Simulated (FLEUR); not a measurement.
# Collinear magnetic orders of TiSe2 with FLEUR, part 3 of 3

A self-consistent run ends on one state, which hangs on the start. Several orders of TiSe2 are started in FLEUR and their energies compared.

FLEUR MaX-R8.1; PBE with U = 3 eV on Ti d; all-electron FLAPW, Dirac cores, scalar-relativistic bands.

So far. Step 3 (Start 2: antiferro q=(0,0,1/2) +-): It ends in the same state without moments as the first start; the 1.1e-4 meV a seeded atom between them is numerical noise. Step 4 (Order 3, typed as antiferro q=(0,1/2,0) +-): It ends in the same state without moments as the first start; the 2.4e-4 meV a seeded atom between them is numerical noise.

### 5. Order 4, typed as no spin polarisation

A spinless run shows what the cell costs with no moments; under a U that can hold a penalty on part-filled orbitals beside the lost exchange.

The k list default-1 (kpts.xml, not shown) is a Γ-centred 8×8×4 mesh.

inp.xml

```
<?xml version="1.0" encoding="UTF-8" standalone="no"?>
<fleurInput fleurInputVersion="0.39">
   <comment>
      TiSe2
   </comment>
   <calculationSetup>
      <cutoffs Kmax="3.6" Gmax="10.8" GmaxXC="10.8" numbands="0"/>
      <scfLoop itmax="120" minDistance="0.0001" maxIterBroyd="15" imix="Anderson" alpha="0.05" precondParam="0.0" spinf="2.0" sdNocoIR="T"/>
      <coreElectrons ctail="T" frcor="F" kcrel="0" coretail_lmax="0"/>
      <xcFunctional name="pbe" relativisticCorrections="F"/>
      <magnetism jspins="1"/>
      <soc l_soc="F" theta="0.0" phi="0.0" spav="F"/>
      <expertModes spex="0" secvar="F"/>
      <geometryOptimization l_f="F" forcealpha="1.0" forcemix="BFGS" epsdisp="0.00001" epsforce="0.00001"/>
      <ldaU l_linMix="F" mixParam="0.05" spinf="1.0"/>
   </calculationSetup>
   <cell>
      <bzIntegration valenceElectrons="44.0" mode="hist" fermiSmearingEnergy="0.00183747">
         <kPointListSelection listName="default-1"/>
         <xi:include xmlns:xi="http://www.w3.org/2001/XInclude" href="kpts.xml"> </xi:include>
      </bzIntegration>
      <xi:include xmlns:xi="http://www.w3.org/2001/XInclude" href="sym.xml"> </xi:include>
      <bulkLattice scale="1.0">
         <bravaisMatrix>
            <row-1>    6.6820715766044971     0.0000000000000000     0.0000000000000000</row-1>
            <row-2>   -3.3410357882927997     5.7868437352446076     0.0000000000000000</row-2>
            <row-3>    0.0000000000000000     0.0000000000000000    11.3459156520983981</row-3>
         </bravaisMatrix>
      </bulkLattice>
   </cell>
   <atomSpecies>
      <species name="Titanium (Ti)" element="Ti" atomicNumber="22">
         <mtSphere radius="2.35" gridPoints="777" logIncrement="0.015"/>
         <atomicCutoffs lmax="8" lnonsphr="6"/>
         <electronConfig flipSpins="F">
            <coreConfig>(1s1/2) (2s1/2) (2p1/2) (2p3/2)</coreConfig>
            <valenceConfig>(3s1/2) (3p1/2) (3p3/2) (4s1/2) (3d3/2) (3d5/2)</valenceConfig>
            <stateOccupation state="(3d3/2)" spinUp="0.400000" spinDown="0.400000"/>
            <stateOccupation state="(3d5/2)" spinUp="0.600000" spinDown="0.600000"/>
         </electronConfig>
         <energyParameters s="4" p="4" d="3" f="4"/>
         <ldaU l="2" U="3.0" J="0.0" l_amf="F"/>
         <lo type="SCLO" l="0" n="3" eDeriv="0"/>
         <lo type="SCLO" l="1" n="3" eDeriv="0"/>
      </species>
      <species name="Selenium (Se)" element="Se" atomicNumber="34">
         <mtSphere radius="2.35" gridPoints="777" logIncrement="0.016"/>
         <atomicCutoffs lmax="8" lnonsphr="6"/>
         <electronConfig flipSpins="F">
            <coreConfig>(1s1/2) (2s1/2) (2p1/2) (2p3/2) (3s1/2) (3p1/2) (3p3/2)</coreConfig>
            <valenceConfig>(4s1/2) (3d3/2) (3d5/2) (4p1/2) (4p3/2)</valenceConfig>
            <stateOccupation state="(4p1/2)" spinUp="0.666667" spinDown="0.666667"/>
            <stateOccupation state="(4p3/2)" spinUp="1.333333" spinDown="1.333333"/>
         </electronConfig>
         <energyParameters s="4" p="4" d="3" f="4"/>
      </species>
   </atomSpecies>
   <atomGroups>
      <atomGroup species="Titanium (Ti)">
         <relPos label="                   1">.0000000000 .0000000000 .0000000000</relPos>
         <force calculate="T" relaxXYZ="TTT"/>
      </atomGroup>
      <atomGroup species="Selenium (Se)">
         <relPos label="                   2">1.000/3.000 -1.000/3.000 .2552000000</relPos>
         <relPos label="                   3">-1.000/3.000 1.000/3.000 -.2552000000</relPos>
         <force calculate="T" relaxXYZ="TTT"/>
      </atomGroup>
   </atomGroups>
   <output dos="F" band="F" slice="F">
      <bandDOS minEnergy="-.5*Htr" maxEnergy="0.5*Htr" sigma="0.015" storeEVData="T"/>
      <plotting iplot="0" polar="F">
         <plot TwoD="T" vec1="  1.0  0.0  0.0" vec2="  0.0  1.0  0.0" vec3="  0.0  0.0  1.0" zero="  0.0  0.0  0.0" file="plot"/>
      </plotting>
      <moessbauerParams electricFieldGradient="F" isomerShift="F" coreHyperfine="F" valenceHyperfine="F"/>
   </output>
</fleurInput>
```

crystal.txt

```
TiSe2
&input film=F cartesian=F /
3.53600000001  0.00000000000  0.00000000000
-1.76800000000  3.06226582779  0.00000000000
0.00000000000  0.00000000000  6.00400000000
1.8897261246
1.0 1.0 1.0

3
22 0.00000000000  0.00000000000  0.00000000000
34 0.33333333333  0.66666666667  0.25520000000
34 0.66666666667  0.33333333333  0.74480000000

&kpt div1=8 div2=8 div3=4 gamma=T /
```

Launch:

```sh
$ OMP_NUM_THREADS=1 inpgen -f crystal.txt > inpgen.log  # inp.xml is then edited as shown
$ OMP_NUM_THREADS=1 mpirun -n 4 fleur_MPI > fleur.log
```

Output:

```text
[banner, memory and clock lines left out]
Welcome to FLEUR        (www.flapw.de)
      MaX-Release 8.1          (www.max-centre.eu)

 ========== k-point set info ==========
 Selected k-point list: default-1
 k-point list type: mesh
 0 x 0 x 0
 Number of k points: 36

 [... set-up left out ...]
 no density matrix found ... skipping LDA+U
 Reset of history
 Iteration:     1   Distance:       6.76105939 me/bohr^3
 Iteration:     2   Distance:       8.78874084 me/bohr^3
 Iteration:     3   Distance:       7.40952688 me/bohr^3
 Iteration:     4   Distance:       4.99127700 me/bohr^3
[...]
<sumOfEigenvalues value="    -3310.6132386910">
               <coreElectrons value="-3271.1429726575"/>
               <valenceElectrons value="-39.4702660335"/>
            </sumOfEigenvalues>
         [... left out ...]
            <freeEnergy value="-5714.2967046805"/>
            <extrapolationTo0K value="-5714.2966012558"/>
         </totalEnergy>
         [... left out ...]
         <ldaUDensityMatrixConvergence>
            <distance spin="1" distance="0.000002"/>
         </ldaUDensityMatrixConvergence>
         <densityConvergence units="me/bohr^3">
            <chargeDensity spin="1" distance="0.0000485482"/>
         </densityConvergence>
      </iteration>
```

Wall time 14 s (4 MPI ranks of Intel Xeon Platinum 8488C (Sapphire Rapids), shared host); peak memory 0.24 GiB; 55 s of CPU time.

Read from the output:

| Property | Result |
| --- | --- |
| free energy | -155493.9348 eV |
| program's band gap on this mesh (in a metal only a level spacing) | 0.09176 eV |
| final state | non-magnetic (no spin polarisation) |

It ends in the same state without moments as the first start; the 0.0031 meV a seeded atom between them is numerical noise.

### 6. Energies of the orders

Free energies are divided by the number of seeded atoms, so that cells of unlike size compare. Wavevectors q in the names are fractions of the primitive cell's reciprocal vectors.

Orders:

| start | final state | typed order kept | energy over the lowest (meV a seeded atom) | largest sphere moment (μB) | net moment (μB a primitive cell) | mesh matched | CPU time (s) |
| --- | --- | --- | --- | --- | --- | --- | --- |
| ferro + | non-magnetic | no | 0.003121 | 0 | 0 | yes | 156 |
| antiferro q=(0,0,1/2) +- | non-magnetic | no | 0.003231 | 0 | 0 | yes | 335.4 |
| antiferro q=(0,1/2,0) +- | non-magnetic | no | 0.002876 | 0 | 0 | yes | 1040 |
| no spin polarisation | non-magnetic | - | 0 | 0 | 0 | yes | 55.41 |

### 7. Outcome

```json
{"lowest state found": "non-magnetic (typed no spin polarisation)", "largest site spin moment": "0 μB"}
```

**Reading.** The lowest state carries no moment above 0.15 μB, and no start kept one. Only 4 starts were tried; other patterns of signs, canted and longer-period orders were not.

[Logs and program files are shortened in this print: banners, set-up blocks, solver, clock and traceback lines can be left out without a mark of their own.]

[Logs are printed without paths, hosts, clocks, repeated set-up lines and the standing remarks that a program may print on its own settings, such as how far it seeks lower states.]

[Hosts, paths, dates, database ids (printed as entryN), source tags and the programs' standing remarks are cut or masked in the printed files.]

[Where a cell is said to come from a database of computed structures, the database is the Materials Project.]
